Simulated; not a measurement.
# Meshes and cutoff for the phonons of KF (Pm-3m), part 3 of 4

Wanted: convergence of the phonons of KF (Pm-3m) against cost.

DFT LDA, scalar-relativistic, plane waves, PAW; PAW set soft_1.

So far. Step 10 (Another k mesh, k-mesh 6×6×6, q mesh 2×2×2): The highest optical mode at the zone centre (no LO-TO term) is 180.8 cm⁻¹, +0.0 cm⁻¹ against the base run. Step 11 (Another k mesh, q mesh 2×2×2): The highest optical mode at the zone centre (no LO-TO term) is 180.8 cm⁻¹, +0.0 cm⁻¹ against the base run. The relaxed cell has a = 3.083 Å (conventional setting).

## 12. Another k mesh, k-mesh 12×12×12, q mesh 2×2×2

The k mesh is changed to 12×12×12 on a small fixed q mesh, to find the coarsest that serves.

input.yaml reads:

```yaml
crystal:
  lattice:
    - [3.0831865733, 0.0, 0.0]
    - [0.0, 3.0831865733, 0.0]
    - [0.0, 0.0, 3.0831865733]
  atoms:
    - { symbol: K, position: [0.0, 0.0, 0.0] }
    - { symbol: F, position: [0.5, 0.5, 0.5] }
kpoints:
  mp_grid: { grid: [12, 12, 12] }
hamiltonian:
  xc: lda
  pseudopotentials: { kind: paw, paw: { folder: soft_1 }, xc_functional: pbe }
scf:
  occupations: { method: fixed }
output:
  eigenvalues: true
phonons:
  method: dfpt
  dielectric: true
  rigid_motions: translations
  qmesh: [2, 2, 2]
  temperatures: { t_max: 1000, t_step: 50 }
  qpath:
    path:
      - [[0.0, 0.0, 0.0], [0.0, 0.5, 0.0], [0.5, 0.5, 0.0], [0.0, 0.0, 0.0], [0.5, 0.5, 0.5], [0.0, 0.5, 0.0]]
      - [[0.5, 0.5, 0.5], [0.5, 0.5, 0.0]]
    npoints: 10
```

Started as:

```console
> dft run input.yaml --threads 4 --pin off --max-ram 10240MiB --backend cpu --events-out ev --progress --plain --runs-dir out
```

Numbers of over 12 decimals in the logs are rounded to 6 here.

The program printed:

```text
[...]
Crystal: 2 atoms, lattice volume = 29.309 Å³
Basis set: ecut = 420 eV, 587 PW (Γ), exchange–correlation on 48×48×48 points (8 copies of the dense FFT grid, shifted against one another)
Bands: 12, of which v1, the nominal top of the filled ones, is band 8 counted from 1 (7 counted from 0)
Symmetry: 48 space group operations
k-points: 196 of 1728 (irreducible under 8 space group operations, time reversal used)
[...]
optical modes at Γ + LO–TO along q̂ = [0.0000, 1.0000, 0.0000]:
      ω (cm⁻¹)  modes    IR ((D/Å)²/amu)
        180.81      2             5.1325
        336.85      1             2.5663
  optical modes at Γ + LO–TO along q̂ = [0.0000, 0.0000, 1.0000]:
      ω (cm⁻¹)  modes    IR ((D/Å)²/amu)
        180.81      2             5.1325
        336.85      1             2.5663
--- Phonons (arbitrary-q DFPT): 4 irreducible q on the 2×2×2 mesh ---
[...]
interpolated dispersion: 63 rows × 6 modes
[...]
[key lines of the parts left out:]
SCF converged after 10 iterations
Free energy (F): -2292.679656 eV
Fermi energy:    3.632237 eV
```

Run time: 19 s. Hardware: 4 threads of Arm Neoverse V2, shared host; peak memory 0.68 GiB; 73 s of CPU time.

The highest optical mode at the zone centre (no LO-TO term) is 180.8 cm⁻¹, +0.0 cm⁻¹ against the base run.

## 13. The series together

Times are for 4 threads of Arm Neoverse V2, shared host. The series side by side:

| no. | k-mesh | lowest mode on the q mesh (acoustic modes at Γ apart) (cm⁻¹) | highest frequency on the path or at a solved wavevector (cm⁻¹) | time | memory (GiB) |
| --- | --- | --- | --- | --- | --- |
| 1 | 6×6×6 | 67.93 | 336.8 | 4.7 s | 0.44 |
| 2 | 8×8×8 | 67.93 | 336.8 | 7.9 s | 0.49 |
| 3 | 12×12×12 | 67.93 | 336.8 | 19 s | 0.68 |

The runs together. Table of phonon density of states by wavenumber; read off at these points; values in 1/cm⁻¹/cell:

| wavenumber (cm⁻¹) | 6×6×6 | 8×8×8 | 12×12×12 |
| --- | --- | --- | --- |
| 2 | 1.0e-5 | 1.0e-5 | 1.0e-5 |
| 18 | 2.8e-4 | 2.8e-4 | 2.8e-4 |
| 32 | 0.00127 | 0.00127 | 0.00127 |
| 52 | 0.00405 | 0.00405 | 0.00405 |
| 68 | 0.00973 | 0.00973 | 0.00972 |
| 82 | 0.0246 | 0.0246 | 0.0246 |
| 98 | 0.0178 | 0.0178 | 0.0178 |
| 112 | 0.0160 | 0.0160 | 0.0160 |
| 132 | 0.0164 | 0.0164 | 0.0164 |
| 148 | 0.0300 | 0.0300 | 0.0300 |
| 162 | 0.0469 | 0.0469 | 0.0469 |
| 178 | 0.0642 | 0.0642 | 0.0642 |
| 188 | 0.0536 | 0.0536 | 0.0535 |
| 192 | 0.0502 | 0.0501 | 0.0502 |
| 208 | 0.0309 | 0.0309 | 0.0309 |
| 212 | 0.0345 | 0.0345 | 0.0345 |
| 228 | 0.0280 | 0.0280 | 0.0279 |
| 232 | 0.0376 | 0.0375 | 0.0376 |
| 242 | 0.0137 | 0.0137 | 0.0137 |
| 258 | 0.0101 | 0.0101 | 0.0101 |
| 272 | 0.00898 | 0.00898 | 0.00898 |
| 288 | 0.00847 | 0.00847 | 0.00847 |
| 308 | 0.0053 | 0.0053 | 0.0053 |
| 322 | 0.00337 | 0.00337 | 0.00337 |
| 338 | 1.0e-4 | 1.0e-4 | 1.0e-4 |

The runs together, line C_V. Table of C_V, 6×6×6 = 8×8×8 = 12×12×12 by temperature:

| temperature (K) | C_V, 6×6×6 = 8×8×8 = 12×12×12 (J/mol-atom/K) |
| --- | --- |
| 0 | 0 |
| 50 | 5.83 |
| 100 | 15.1 |
| 150 | 19.6 |
| 200 | 21.7 |
| 250 | 22.8 |
| 300 | 23.4 |
| 350 | 23.8 |
| 400 | 24.1 |
| 450 | 24.2 |
| 500 | 24.4 |
| 550 | 24.5 |
| 600 | 24.5 |
| 650 | 24.6 |
| 700 | 24.6 |
| 750 | 24.7 |
| 800 | 24.7 |
| 850 | 24.7 |
| 900 | 24.8 |
| 950 | 24.8 |
| 1000 | 24.8 |

## 14. Another cutoff, cutoff 170 eV, q mesh 2×2×2

The cutoff is set to 170 eV on a small fixed q mesh.

input.yaml: that of step 12 with these lines changed.

```diff
@@ -9,3 +9,3 @@
 kpoints:
-  mp_grid: { grid: [12, 12, 12] }
+  mp_grid: { grid: [8, 8, 8] }
 hamiltonian:
@@ -19,4 +19,2 @@
   method: dfpt
-  dielectric: true
-  rigid_motions: translations
   qmesh: [2, 2, 2]
@@ -28 +26,3 @@
     npoints: 10
+basis:
+  ecutwfc: 170
```

The program printed:

```text
Warning: basis.ecutwfc = 170 eV is below the records' recommended 420 eV, and the density's cutoff is lower with it unless basis.ecutrho_ratio is high enough to keep the records' density cutoff: compare with a run at a higher cutoff
[...]
Crystal: 2 atoms, lattice volume = 29.309 Å³
Basis set: ecut = 170 eV, 147 PW (Γ), exchange–correlation on 30×30×30 points (8 copies of the dense FFT grid, shifted against one another)
Bands: 12, of which v1, the nominal top of the filled ones, is band 8 counted from 1 (7 counted from 0)
Symmetry: 48 space group operations
k-points: 35 of 512
[...]
SCF iter   1: F=—  HF=-2282.019076 eV  |F-HF|=—  |Δ(HF+E_count)|=         —  Δρ=4.30e-1  dr2=3.38e1  ethr=3.10e-3  ⟨swp⟩=4.2  Hψ=2267  notcnv=0  defer=47
[...]
SCF iter  12: F=-2272.056444 eV  HF=-2272.056444 eV  |F-HF|=4.55e-13  |Δ(HF+E_count)|=    0.00e0  Δρ=6.57e-8  dr2=5.61e-13  ethr=1.00e-12  ⟨swp⟩=5.8  Hψ=2038  notcnv=0
SCF 1 converged in 12 iterations: F = -2272.056444 eV  dr2 = 5.61e-13
[...]
k-points: 75 of 512 (irreducible under 8 space group operations, time reversal used)
[...]
SCF iter   3: F=-2272.056444 eV  HF=-2272.056444 eV  |F-HF|=1.14e-11  |Δ(HF+E_count)|=  1.82e-11  Δρ=2.80e-7  dr2=1.49e-11  ethr=1.00e-12  ⟨swp⟩=1.0  Hψ=2100  notcnv=0
SCF 2 converged in 3 iterations: F = -2272.056444 eV  dr2 = 1.49e-11
[...]
SCF converged after 12 iterations
Free energy (F): -2272.056444 eV
[...]
Internal energy: -2272.056444 eV  (E = F + TS)
E sigma→0 (E₀):  -2272.056444 eV
Fermi energy:    4.057992 eV
[...]
--- Band table (eV; the first three rows and the last of 35) ---
  k-point 0: bands = [... 4 lower, -5.6006, 3.4831, 3.4831, 3.4831, 10.8900, 12.6419, 12.6419, 20.1467]
  k-point 1: bands = [... 4 lower, -5.5827, 3.4678, 3.4750, 3.4750, 11.3492, 12.8024, 13.1979, 19.6864]
  k-point 2: bands = [... 4 lower, -5.6744, 2.7798, 2.9902, 2.9902, 12.4497, 12.9703, 14.1881, 18.6661]
  k-point 34: bands = [... 4 lower, -6.4680, 2.9042, 2.9042, 2.9042, 15.1667, 15.1667, 15.1667, 20.8723]
[...]
ASR residual: 4.466e-5 → 0.000e0 eV/Å²; symmetrization residual: 9.942e-7 eV/Å²
  ASR residual per site (eV/Å²): 2.20e-5 4.47e-5
  Γ frequencies (cm⁻¹): -163.99 -163.99 -163.99 0.00 0.00 0.00
  Unit cell's response to a homogeneous field, on a k mesh of 8×8×8: 1 representative field direction (Σ response iterations 6)
  ε∞ (high-frequency dielectric tensor):
        2.249454    -0.000000     0.000000
        0.000000     2.249454     0.000000
       -0.000000     0.000000     2.249454
  ε⁰ (static dielectric tensor): not given — the deck does not say what the cell's rigid motions are, and on a molecule in a box or a wire the rigid rotations would enter the sum over the modes at Γ. For a crystal or a slab, whose only rigid motions are the translations, set phonons.rigid_motions: translations.
  Born effective charges Z* (e; rows j = field, columns β = displacement):
    site 0:
         1.13486    0.00000   -0.00000
        -0.00000    1.13486    0.00000
         0.00000    0.00000    1.13486
    site 1:
        -1.13486   -0.00000    0.00000
         0.00000   -1.13486    0.00000
         0.00000    0.00000   -1.13486
  Z* charge neutrality: 2.099e-5 e pre-enforcement
[...]
optical modes at Γ without the LO–TO term, one row a degenerate level:
      ω (cm⁻¹)  modes    IR ((D/Å)²/amu)
       -163.99      3             6.9718
  optical modes at Γ + LO–TO along q̂ = [1.0000, 0.0000, 0.0000]:
      ω (cm⁻¹)  modes    IR ((D/Å)²/amu)
       -163.99      2             4.6478
        219.74      1             2.3239
  optical modes at Γ + LO–TO along q̂ = [0.0000, 1.0000, 0.0000]:
      ω (cm⁻¹)  modes    IR ((D/Å)²/amu)
       -163.99      2             4.6478
        219.74      1             2.3239
  optical modes at Γ + LO–TO along q̂ = [0.0000, 0.0000, 1.0000]:
      ω (cm⁻¹)  modes    IR ((D/Å)²/amu)
       -163.99      2             4.6478
        219.74      1             2.3239
--- Phonons (arbitrary-q DFPT): 4 irreducible q on the 2×2×2 mesh ---
[...]
interpolated dispersion: 63 rows × 6 modes
[...]
zero-point energy: 0.042220 eV/cell   skipped modes (ω ≤ 0): 633, of them read as no rigid motion or as one in doubt: 630 (2.213e0 modes/cell left out, lowest -163.99 cm⁻¹)   left out of the sums: 3.69e-1 of the cell's modes: C_V's classical limit lies that fraction below 3 k_B per atom; for a crystal, a wire or a layer, F and S can be off by more, and a phonons.interpolated_qmesh denser along its periods is the remedy for the sampling
```

Elapsed: 3.5 s, on 4 threads; peak memory 0.41 GiB.

The run finished; it serves as a test, and its numbers are not taken as the result.

## 15. Another cutoff, cutoff 230 eV, q mesh 2×2×2

The cutoff is set to 230 eV on a small fixed q mesh.

input.yaml: that of step 14 with these lines changed.

```diff
@@ -27,2 +27,2 @@
 basis:
-  ecutwfc: 170
+  ecutwfc: 230
```

The program printed:

```text
[...]
Crystal: 2 atoms, lattice volume = 29.309 Å³
Basis set: ecut = 230 eV, 251 PW (Γ), exchange–correlation on 32×32×32 points (8 copies of the dense FFT grid, shifted against one another)
Bands: 12, of which v1, the nominal top of the filled ones, is band 8 counted from 1 (7 counted from 0)
Symmetry: 48 space group operations
k-points: 35 of 512
[...]
SCF iter   1: F=—  HF=-2293.304268 eV  |F-HF|=—  |Δ(HF+E_count)|=         —  Δρ=2.91e-1  dr2=1.82e1  ethr=3.10e-3  ⟨swp⟩=4.4  Hψ=2336  notcnv=0  defer=40
[...]
SCF iter  10: F=-2288.642448 eV  HF=-2288.642448 eV  |F-HF|=5.46e-12  |Δ(HF+E_count)|=  7.87e-10  Δρ=1.42e-7  dr2=6.38e-12  ethr=1.00e-12  ⟨swp⟩=6.1  Hψ=2768  notcnv=0
SCF 1 converged in 10 iterations: F = -2288.642448 eV  dr2 = 6.38e-12
[...]
k-points: 75 of 512 (irreducible under 8 space group operations, time reversal used)
[...]
SCF iter   3: F=-2288.642448 eV  HF=-2288.642448 eV  |F-HF|=6.73e-11  |Δ(HF+E_count)|=  1.68e-10  Δρ=7.24e-7  dr2=8.53e-11  ethr=1.00e-12  ⟨swp⟩=3.1  Hψ=4084  notcnv=0
SCF 2 converged in 3 iterations: F = -2288.642448 eV  dr2 = 8.53e-11
[...]
SCF converged after 10 iterations
Free energy (F): -2288.642448 eV
[...]
Internal energy: -2288.642448 eV  (E = F + TS)
E sigma→0 (E₀):  -2288.642448 eV
Fermi energy:    3.599788 eV
[...]
--- Band table (eV; the first three rows and the last of 35) ---
  k-point 0: bands = [... 4 lower, -5.6227, 3.3273, 3.3273, 3.3273, 10.7877, 11.9957, 11.9957, 18.4471]
  k-point 1: bands = [... 4 lower, -5.5908, 3.2882, 3.3475, 3.3475, 11.2538, 12.1443, 12.4802, 18.2677]
  k-point 2: bands = [... 4 lower, -5.5019, 2.9034, 3.4986, 3.4986, 12.3829, 12.5710, 13.7795, 17.9050]
  k-point 34: bands = [... 4 lower, -6.4315, 2.4321, 2.4321, 2.4321, 15.2176, 15.2176, 15.2176, 20.5296]
[...]
ASR residual: 1.103e-4 → 0.000e0 eV/Å²; symmetrization residual: 1.125e-6 eV/Å²
  ASR residual per site (eV/Å²): 6.73e-5 1.10e-4
  Γ frequencies (cm⁻¹): 0.00 0.00 0.00 196.52 196.52 196.52
[...]
ε∞ (high-frequency dielectric tensor):
        2.296153     0.000000    -0.000000
        0.000000     2.296153     0.000000
        0.000000     0.000000     2.296153
[...]
Born effective charges Z* (e; rows j = field, columns β = displacement):
    site 0:
         1.19135    0.00000    0.00000
        -0.00000    1.19135    0.00000
         0.00000    0.00000    1.19135
    site 1:
        -1.19135    0.00000   -0.00000
         0.00000   -1.19135    0.00000
         0.00000    0.00000   -1.19135
  Z* charge neutrality: 5.094e-6 e pre-enforcement
[...]
optical modes at Γ without the LO–TO term, one row a degenerate level:
      ω (cm⁻¹)  modes    IR ((D/Å)²/amu)
        196.52      3             7.6832
  optical modes at Γ + LO–TO along q̂ = [1.0000, 0.0000, 0.0000]:
      ω (cm⁻¹)  modes    IR ((D/Å)²/amu)
        196.52      2             5.1221
        346.10      1             2.5611
  optical modes at Γ + LO–TO along q̂ = [0.0000, 1.0000, 0.0000]:
      ω (cm⁻¹)  modes    IR ((D/Å)²/amu)
        196.52      2             5.1221
        346.10      1             2.5611
  optical modes at Γ + LO–TO along q̂ = [0.0000, 0.0000, 1.0000]:
      ω (cm⁻¹)  modes    IR ((D/Å)²/amu)
        196.52      2             5.1221
        346.10      1             2.5611
--- Phonons (arbitrary-q DFPT): 4 irreducible q on the 2×2×2 mesh ---
[...]
interpolated dispersion: 63 rows × 6 modes
[...]
```

Elapsed: 4.1 s, on 4 threads; peak memory 0.43 GiB; 13 s of CPU time.

The run finished; it serves as a test, and its numbers are not taken as the result.

(Part 3 of 4 ends here.)

[Logs are printed without paths, hosts, clocks, repeated set-up lines and the standing remarks that a program may print on its own settings, such as how far it seeks lower states.]

[Hosts, paths, dates, database ids (printed as entryN), source tags and the programs' standing remarks are cut or masked in the printed files.]
